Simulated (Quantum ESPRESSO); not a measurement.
# GaAs (F-43m): phonons against volume, part 4 of 7

Which modes of GaAs drive its thermal expansion?

Experimental results on record:
- volume expansion coefficient 16.2 1e-6/K, heat capacity C_P per formula unit 46.8 J/mol/K and bulk modulus 74.8 GPa near room temperature (given in “High-Throughput Prediction of Finite-Temperature Properties using the Quasi-Harmonic Approximation”, 2016, arXiv:1603.06924)

Quantum ESPRESSO 7.5; DFT LDA, scalar-relativistic, plane waves, GBRV ultrasoft pseudopotentials.

So far. Step 3 (Finding the static equilibrium): After the last step pw.x solved the final cell once more on a basis chosen for it, which moves the energy without moving the atoms. Step 4 (Ground state at this cell): On a basis chosen for the relaxed cell the pressure is -0.037 GPa, small enough for phonons.

## 5. A displaced supercell, k-mesh 4×4×4

One atom (for the harmonic constants) or a pair of atoms (for the cubic ones) is moved by a few hundredths of an ångström; the forces on all atoms give a column of force constants. The threshold is tight because the forces are small.

System of this step: GaAs. Symmetry: Cm, No. 8, monoclinic system. The conventional cell has a = 13.726 Å, b = 7.925 Å, c = 7.925 Å, α = 90.00°, β = 125.26°, γ = 90.00°. Nearest to Ga lie 4 As at 2.41 to 2.44 Å. Nearest to Ga lie 4 As at 2.43 Å. Ga has 4 As at 2.43 Å nearest. Farther neighbours are not listed.

File disp-00001.in:

```
&CONTROL
  calculation = 'scf'
  prefix      = 'x'
  outdir      = './tmp'
  pseudo_dir  = './pseudo'
  tprnfor     = .true.
  disk_io     = 'none'
/
&SYSTEM
  ibrav       = 0
  nat         = 16
  ntyp        = 2
  ecutwfc     = 45.0
  ecutrho     = 270.0
  occupations = 'smearing'
  smearing    = 'gaussian'
  degauss     = 0.002
/
&ELECTRONS
  conv_thr         = 1.0d-11
  mixing_beta      = 0.7
  electron_maxstep = 100
/
ATOMIC_SPECIES
 Ga     69.7230  Ga.upf
 As     74.9216  As.upf
CELL_PARAMETERS angstrom
     0.000000000    5.603659334    5.603659334
     5.603659334    0.000000000    5.603659334
     5.603659334    5.603659334    0.000000000
ATOMIC_POSITIONS crystal
 Ga     0.002523732   0.000000000   0.000000000
 Ga     0.500000000   0.000000000   0.000000000
 Ga     0.000000000   0.500000000   0.000000000
 Ga     0.500000000   0.500000000   0.000000000
 Ga     0.000000000   0.000000000   0.500000000
 Ga     0.500000000   0.000000000   0.500000000
 Ga     0.000000000   0.500000000   0.500000000
 Ga     0.500000000   0.500000000   0.500000000
 As     0.125000000   0.125000000   0.125000000
 As     0.625000000   0.125000000   0.125000000
 As     0.125000000   0.625000000   0.125000000
 As     0.625000000   0.625000000   0.125000000
 As     0.125000000   0.125000000   0.625000000
 As     0.625000000   0.125000000   0.625000000
 As     0.125000000   0.625000000   0.625000000
 As     0.625000000   0.625000000   0.625000000
K_POINTS automatic
 4 4 4 0 0 0
```

On the command line:

```
$ OMP_NUM_THREADS=1 mpirun -n 2 pw.x -nk 2 -in disp-00001.in > disp-00001.out
```

Log:

```text
[banner, memory and clock lines left out]
Program PWSCF v.7.5

     Message from routine setup:
     using ibrav=0 with symmetry is DISCOURAGED, use correct ibrav instead

     G-vector sticks info

     bravais-lattice index     =            0
     lattice parameter (alat)  =      14.9756  a.u.
     unit-cell volume          =    2374.8806 (a.u.)^3
     number of atoms/cell      =           16
     number of atomic types    =            2
     number of electrons       =       192.00
     number of Kohn-Sham states=          115
     kinetic-energy cutoff     =      45.0000  Ry
     charge density cutoff     =     270.0000  Ry
     scf convergence threshold =      1.0E-11
     mixing beta               =       0.7000
     number of iterations used =            8  plain     mixing
     Exchange-correlation= SLA  PZ   NOGX NOGC
                           (   1   1   0   0   0   0   0)

     celldm(1)=  14.975647  celldm(2)=   0.000000  celldm(3)=   0.000000
     celldm(4)=   0.000000  celldm(5)=   0.000000  celldm(6)=   0.000000

     crystal axes: (cart. coord. in units of alat)
               a(1) = (   0.000000   0.707107   0.707107 )
               a(2) = (   0.707107   0.000000   0.707107 )
               a(3) = (   0.707107   0.707107   0.000000 )

     reciprocal axes: (cart. coord. in units 2 pi/alat)
               b(1) = ( -0.707107  0.707107  0.707107 )
               b(2) = (  0.707107 -0.707107  0.707107 )
               b(3) = (  0.707107  0.707107 -0.707107 )

     PseudoPot. # 1 for Ga read from file:
     ./pseudo/Ga.upf
     Pseudo is Ultrasoft + core correction, Zval = 19.0
     Using radial grid of  871 points,  6 beta functions with:
                l(1) =   0
                l(2) =   0
                l(3) =   1
                l(4) =   1
                l(5) =   2
                l(6) =   2
     Q(r) pseudized with  8 coefficients,  rinner =    1.250   1.250   1.250
                                                       1.250   1.250

     PseudoPot. # 2 for As read from file:
     ./pseudo/As.upf
     Pseudo is Ultrasoft + core correction, Zval =  5.0
     Using radial grid of  875 points,  6 beta functions with:
                l(1) =   0
                l(2) =   0
                l(3) =   1
                l(4) =   1
                l(5) =   2
                l(6) =   2
     Q(r) pseudized with  8 coefficients,  rinner =    1.300   1.300   1.300
                                                       1.300   1.300

     atomic species   valence    mass     pseudopotential
     Ga               19.00    69.72300     Ga( 1.00)
     As                5.00    74.92160     As( 1.00)

      2 Sym. Ops. (no inversion) found

   Cartesian axes

     site n.     atom                  positions (alat units)
         1        Ga     tau(   1) = (   0.0000000   0.0017845   0.0017845  )
         2        Ga     tau(   2) = (   0.0000000   0.3535534   0.3535534  )
         3        Ga     tau(   3) = (   0.3535534   0.0000000   0.3535534  )
         4        Ga     tau(   4) = (   0.3535534   0.3535534   0.7071068  )
         5        Ga     tau(   5) = (   0.3535534   0.3535534   0.0000000  )
         6        Ga     tau(   6) = (   0.3535534   0.7071068   0.3535534  )
         7        Ga     tau(   7) = (   0.7071068   0.3535534   0.3535534  )
         8        Ga     tau(   8) = (   0.7071068   0.7071068   0.7071068  )
         9        As     tau(   9) = (   0.1767767   0.1767767   0.1767767  )
        10        As     tau(  10) = (   0.1767767   0.5303301   0.5303301  )
        11        As     tau(  11) = (   0.5303301   0.1767767   0.5303301  )
        12        As     tau(  12) = (   0.5303301   0.5303301   0.8838835  )
        13        As     tau(  13) = (   0.5303301   0.5303301   0.1767767  )
        14        As     tau(  14) = (   0.5303301   0.8838835   0.5303301  )
        15        As     tau(  15) = (   0.8838835   0.5303301   0.5303301  )
        16        As     tau(  16) = (   0.8838835   0.8838835   0.8838835  )

     number of k points=    24  Gaussian smearing, width (Ry)=  0.0020
                       cart. coord. in units 2pi/alat
        k(    1) = (   0.0000000   0.0000000   0.0000000), wk =   0.0312500
        k(    2) = (   0.1767767   0.1767767  -0.1767767), wk =   0.1250000
        k(    3) = (  -0.3535534  -0.3535534   0.3535534), wk =   0.0625000
        k(    4) = (   0.3535534   0.0000000   0.0000000), wk =   0.0625000
        k(    5) = (  -0.1767767  -0.5303301   0.5303301), wk =   0.1250000
        k(    6) = (   0.0000000  -0.3535534   0.3535534), wk =   0.0625000
        k(    7) = (  -0.7071068   0.0000000   0.0000000), wk =   0.0312500
        k(    8) = (  -0.7071068   0.3535534   0.0000000), wk =   0.1250000
        k(    9) = (  -0.1767767   0.1767767   0.1767767), wk =   0.0625000
        k(   10) = (   0.1767767   0.1767767   0.1767767), wk =   0.0625000
        k(   11) = (   0.3535534  -0.3535534  -0.3535534), wk =   0.0312500
        k(   12) = (  -0.3535534  -0.3535534  -0.3535534), wk =   0.0312500
        k(   13) = (   0.0000000   0.3535534   0.0000000), wk =   0.1250000
        k(   14) = (   0.1767767  -0.5303301  -0.5303301), wk =   0.0625000
        k(   15) = (  -0.5303301  -0.1767767  -0.5303301), wk =   0.1250000
        k(   16) = (   0.5303301   0.1767767  -0.5303301), wk =   0.1250000
        k(   17) = (  -0.5303301   0.1767767   0.5303301), wk =   0.1250000
        k(   18) = (   0.5303301  -0.1767767   0.5303301), wk =   0.1250000
        k(   19) = (  -0.1767767  -0.5303301  -0.5303301), wk =   0.0625000
        k(   20) = (   0.0000000  -0.3535534  -0.3535534), wk =   0.0625000
        k(   21) = (  -0.3535534   0.0000000  -0.3535534), wk =   0.1250000
        k(   22) = (   0.3535534   0.0000000  -0.3535534), wk =   0.1250000
        k(   23) = (   0.0000000  -0.7071068   0.0000000), wk =   0.0625000
        k(   24) = (   0.3535534  -0.7071068  -0.0000000), wk =   0.0625000

     Dense  grid:   178119 G-vectors     FFT dimensions: (  80,  80,  80)

     Smooth grid:    96905 G-vectors     FFT dimensions: (  64,  64,  64)

     Initial potential from superposition of free atoms

     starting charge     183.9983, renormalised to     192.0000
     Starting wfcs are  128 randomized atomic wfcs

     per-process dynamical memory:   424.3 Mb

     Self-consistent Calculation

     iteration #  1     ecut=    45.00 Ry     beta= 0.70
     Davidson diagonalization with overlap
     ethr =  1.00E-02,  avg # of iterations =  4.0

     total energy              =   -3603.99719239 Ry
[...]
total energy              =   -3638.60745129 Ry
     estimated scf accuracy    <       0.00000003 Ry

     iteration # 12     ecut=    45.00 Ry     beta= 0.70
     Davidson diagonalization with overlap
     ethr =  1.38E-11,  avg # of iterations =  6.2

     total energy              =   -3638.60745132 Ry
     estimated scf accuracy    <       0.00000007 Ry

     iteration # 13     ecut=    45.00 Ry     beta= 0.70
     Davidson diagonalization with overlap
     ethr =  1.38E-11,  avg # of iterations =  2.1

     total energy              =   -3638.60745132 Ry
     estimated scf accuracy    <          5.3E-09 Ry

     iteration # 14     ecut=    45.00 Ry     beta= 0.70
     Davidson diagonalization with overlap
     ethr =  2.76E-12,  avg # of iterations =  2.0

     total energy              =   -3638.60745132 Ry
     estimated scf accuracy    <          5.7E-10 Ry

     iteration # 15     ecut=    45.00 Ry     beta= 0.70
     Davidson diagonalization with overlap
     ethr =  2.99E-13,  avg # of iterations =  3.7

     total energy              =   -3638.60745132 Ry
     estimated scf accuracy    <          2.4E-11 Ry

     iteration # 16     ecut=    45.00 Ry     beta= 0.70
     Davidson diagonalization with overlap
     ethr =  1.00E-13,  avg # of iterations =  2.2

     End of self-consistent calculation

          k = 0.0000 0.0000 0.0000 ( 12039 PWs)   bands (ev):

   -86.6842 -86.6839 -86.6838 -86.6837 -86.6835 -86.6835 -86.6769 -86.6764
   -86.6761 -86.6760 -86.6760 -86.6760 -86.6758 -86.6757 -86.6757 -86.6755
   -86.6755 -86.6755 -86.6680 -86.6680 -86.6679 -86.6678 -86.6677 -86.6673
    -7.6979  -7.6955  -7.6948  -7.6631  -7.6621  -7.6620  -7.6591  -7.5734
    -7.5733  -7.5721  -7.5519  -7.5516  -7.5512  -7.5508  -7.5508  -7.5501
    -7.5499  -7.5493  -7.5181  -7.5171  -7.5171  -7.5169  -7.5168  -7.5165
    -7.5152  -7.5149  -7.5144  -7.4891  -7.4882  -7.4834  -7.4811  -7.4808
    -7.4808  -7.4806  -7.4805  -7.4794  -7.4767  -7.4693  -7.4679  -7.4673
    -5.6669  -3.8286  -3.8162  -3.8161  -3.8043  -3.0490  -3.0414  -3.0335
     0.3004   0.3015   0.3019   0.4558   0.4679   0.4683   0.4814   4.5279
     4.5331   4.5348   4.5350   4.5367   4.5418   6.1123   6.1258   6.1280
     6.1288   6.1345   6.1352   6.1375   6.1508   7.3106   7.3183   7.3263
     7.8073   8.2298   8.2343   8.2346   8.2392   8.5956   8.6084   8.6213
     8.8473   8.8474   8.8474  11.0017  11.0068  11.0124  11.8995  11.9046
    11.9162  11.9171  11.9226

          k = 0.1768 0.1768-0.1768 ( 12101 PWs)   bands (ev):

   -86.6842 -86.6841 -86.6838 -86.6838 -86.6836 -86.6836 -86.6769 -86.6765
   -86.6762 -86.6761 -86.6760 -86.6759 -86.6759 -86.6759 -86.6758 -86.6758
[...]
11.5945  11.9648  11.9836

          k =-0.3536-0.3536 0.3536 ( 12104 PWs)   bands (ev):

[...]
12.0177  12.0245  13.2688

          k = 0.3536 0.0000 0.0000 ( 12087 PWs)   bands (ev):

[...]
12.0057  12.0070  12.3541

          k =-0.1768-0.5303 0.5303 ( 12113 PWs)   bands (ev):

[...]
12.7589  12.7671  12.8037

          k = 0.0000-0.3536 0.3536 ( 12088 PWs)   bands (ev):

[...]
11.9225  12.7135  12.8949

          k =-0.7071 0.0000 0.0000 ( 12150 PWs)   bands (ev):

[...]
12.9882  12.9892  12.9938

          k =-0.7071 0.3536 0.0000 ( 12180 PWs)   bands (ev):

[...]
12.6017  12.6092  12.6174

          k =-0.1768 0.1768 0.1768 ( 12101 PWs)   bands (ev):

[...]
11.5913  11.9663  11.9769

          k = 0.1768 0.1768 0.1768 ( 12101 PWs)   bands (ev):

[...]
11.6045  11.9711  11.9822

          k = 0.3536-0.3536-0.3536 ( 12104 PWs)   bands (ev):

[...]
12.0184  12.0197  13.2648

          k =-0.3536-0.3536-0.3536 ( 12104 PWs)   bands (ev):

[...]
12.0155  12.0274  13.2620

          k = 0.0000 0.3536 0.0000 ( 12087 PWs)   bands (ev):

[...]
12.0040  12.0088  12.3448

          k = 0.1768-0.5303-0.5303 ( 12113 PWs)   bands (ev):

[...]
12.7603  12.7615  12.8062

          k =-0.5303-0.1768-0.5303 ( 12113 PWs)   bands (ev):

[...]
12.7610  12.7654  12.8012

          k = 0.5303 0.1768-0.5303 ( 12113 PWs)   bands (ev):

[...]
12.7598  12.7691  12.7998

          k =-0.5303 0.1768 0.5303 ( 12113 PWs)   bands (ev):

[...]
12.7598  12.7650  12.8077

          k = 0.5303-0.1768 0.5303 ( 12113 PWs)   bands (ev):

[...]
12.7588  12.7635  12.8045

          k =-0.1768-0.5303-0.5303 ( 12113 PWs)   bands (ev):

[...]
12.7617  12.7684  12.7963

          k = 0.0000-0.3536-0.3536 ( 12088 PWs)   bands (ev):

[...]
11.9227  12.7139  12.8888

          k =-0.3536 0.0000-0.3536 ( 12088 PWs)   bands (ev):

[...]
11.9196  12.7159  12.8860

          k = 0.3536 0.0000-0.3536 ( 12088 PWs)   bands (ev):

[...]
11.9254  12.7117  12.8922

          k = 0.0000-0.7071 0.0000 ( 12150 PWs)   bands (ev):

[...]
12.9884  12.9890  12.9998

          k = 0.3536-0.7071-0.0000 ( 12180 PWs)   bands (ev):

[...]
-7.4987  -7.4987  -7.4985  -7.4984  -7.4918  -7.4916  -7.4912  -7.4909
    -7.4845  -7.4844  -7.4828  -7.4827  -7.4759  -7.4757  -7.4752  -7.4751
    -4.5118  -4.4990  -4.4961  -4.4837  -3.3123  -3.3004  -3.2983  -3.2863
     0.7653   0.7733   0.7806   0.7884   2.5082   2.5159   2.5180   2.5254
     3.3350   3.3406   3.3458   3.3517   4.7997   4.8043   4.8103   4.8139
     4.8956   4.9004   4.9028   4.9081   5.9455   5.9570   5.9628   5.9747
    10.3266  10.3348  10.3371  10.3449  10.5982  10.6050  10.6061  10.6124
    10.7816  10.7888  10.7896  10.7978  12.5114  12.5159  12.5192  12.5220
    12.6004  12.6103  12.6162

     the Fermi energy is     7.6524 ev

!    total energy              =   -3638.60745133 Ry
     estimated scf accuracy    <          8.9E-12 Ry
     smearing contrib. (-TS)   =      -0.00000000 Ry
     internal energy E=F+TS    =   -3638.60745133 Ry

     The total energy is F=E-TS. E is the sum of the following terms:
     one-electron contribution =   -3236.16391630 Ry
     hartree contribution      =    1680.94677900 Ry
     xc contribution           =    -631.28386617 Ry
     ewald contribution        =   -1452.10644785 Ry

     convergence has been achieved in  16 iterations

     Forces acting on atoms (cartesian axes, Ry/au):

     atom    1 type  1   force =    -0.00021284   -0.00565736   -0.00565736
     atom    2 type  1   force =     0.00000662    0.00065256    0.00065256
     atom    3 type  1   force =     0.00032831   -0.00054394    0.00032430
     atom    4 type  1   force =    -0.00033057    0.00032151   -0.00054739
     atom    5 type  1   force =     0.00032831    0.00032430   -0.00054394
     atom    6 type  1   force =    -0.00033057   -0.00054739    0.00032151
     atom    7 type  1   force =    -0.00000190   -0.00000649   -0.00000649
     atom    8 type  1   force =     0.00000060    0.00008288    0.00008288
     atom    9 type  2   force =     0.00216042    0.00249671    0.00249671
     atom   10 type  2   force =    -0.00198184    0.00235766    0.00235766
     atom   11 type  2   force =     0.00001782    0.00034400    0.00037066
     atom   12 type  2   force =    -0.00000054   -0.00010062   -0.00010243
     atom   13 type  2   force =     0.00001782    0.00037066    0.00034400
     atom   14 type  2   force =    -0.00000054   -0.00010243   -0.00010062
     atom   15 type  2   force =    -0.00010605    0.00000368    0.00000368
     atom   16 type  2   force =     0.00010497    0.00000427    0.00000427

     Total force =     0.009986     Total SCF correction =     0.000020
     Message from routine punch:
     Nothing written, as per user request (disk_io='none')
```

Wall time 13 min (2 MPI ranks of Intel Xeon Platinum 8488C (Sapphire Rapids), shared host).

This step gave:

```yaml
gap_on_the_k_mesh: 0.4810 eV
```

Force by atom:

```csv
atom,x (eV/Å),y (eV/Å),z (eV/Å),size
Ga1,-0.005,-0.145,-0.145,0.206
Ga2,0.000,0.017,0.017,0.024
Ga3,0.008,-0.014,0.008,0.018
Ga4,-0.009,0.008,-0.014,0.018
Ga5,0.008,0.008,-0.014,0.018
Ga6,-0.009,-0.014,0.008,0.018
Ga7,0.000,0.000,0.000,0.000
Ga8,0.000,0.002,0.002,0.003
As9,0.056,0.064,0.064,0.106
As10,-0.051,0.061,0.061,0.100
As11,0.000,0.009,0.010,0.013
As12,0.000,-0.003,-0.003,0.004
As13,0.000,0.010,0.009,0.013
As14,0.000,-0.003,-0.003,0.004
As15,-0.003,0.000,0.000,0.003
As16,0.003,0.000,0.000,0.003
```

At this level the gap is 0.48 eV on the k-mesh of the self-consistent run, which can miss the band edges.

## 6. Forces on a displaced cell, k-mesh 4×4×4

One atom (for the harmonic constants) or a pair of atoms (for the cubic ones) is moved by a few hundredths of an ångström; the forces on all atoms give a column of force constants. The threshold is tight because the forces are small.

disp-00002.in, as its differences from disp-00001.in of step 5:

```diff
@@ -31,3 +31,3 @@
 ATOMIC_POSITIONS crystal
- Ga     0.002523732   0.000000000   0.000000000
+ Ga     0.000000000   0.000000000   0.000000000
  Ga     0.500000000   0.000000000   0.000000000
@@ -39,3 +39,3 @@
  Ga     0.500000000   0.500000000   0.500000000
- As     0.125000000   0.125000000   0.125000000
+ As     0.127523732   0.125000000   0.125000000
  As     0.625000000   0.125000000   0.125000000
```

On the command line:

```
$ OMP_NUM_THREADS=1 mpirun -n 2 pw.x -nk 2 -in disp-00002.in > disp-00002.out
```

Log:

```text
[banner, memory and clock lines left out]
Program PWSCF v.7.5

     Message from routine setup:
     using ibrav=0 with symmetry is DISCOURAGED, use correct ibrav instead

     G-vector sticks info

     bravais-lattice index     =            0
     lattice parameter (alat)  =      14.9756  a.u.
     unit-cell volume          =    2374.8806 (a.u.)^3
     number of atoms/cell      =           16
     number of atomic types    =            2
[...]
atom    2 type  1   force =    -0.00216226    0.00249429    0.00249429
     atom    3 type  1   force =    -0.00001629    0.00036410    0.00034885
[...]
atom   15 type  2   force =    -0.00000108   -0.00005126   -0.00005126
     atom   16 type  2   force =    -0.00000013    0.00003387    0.00003387

     Total force =     0.010547     Total SCF correction =     0.000011
     Message from routine punch:
     Nothing written, as per user request (disk_io='none')
[key lines of the parts left out:]
!    total energy              =   -3638.60743406 Ry
the Fermi energy is     7.6523 ev
convergence has been achieved in  16 iterations
```

The job ended after 14 min (2 MPI ranks; 27 min of CPU time).

(Continued in part 5 of 7.)

[Logs are printed without paths, hosts, clocks, repeated set-up lines and the standing remarks that a program may print on its own settings, such as how far it seeks lower states.]

[Hosts, paths, dates, database ids (printed as entryN), source tags and the programs' standing remarks are cut or masked in the printed files.]

[A step with changed settings may run another functional than the one named; its input shows which.]

[Of the runs on displaced cells, only some may be shown.]
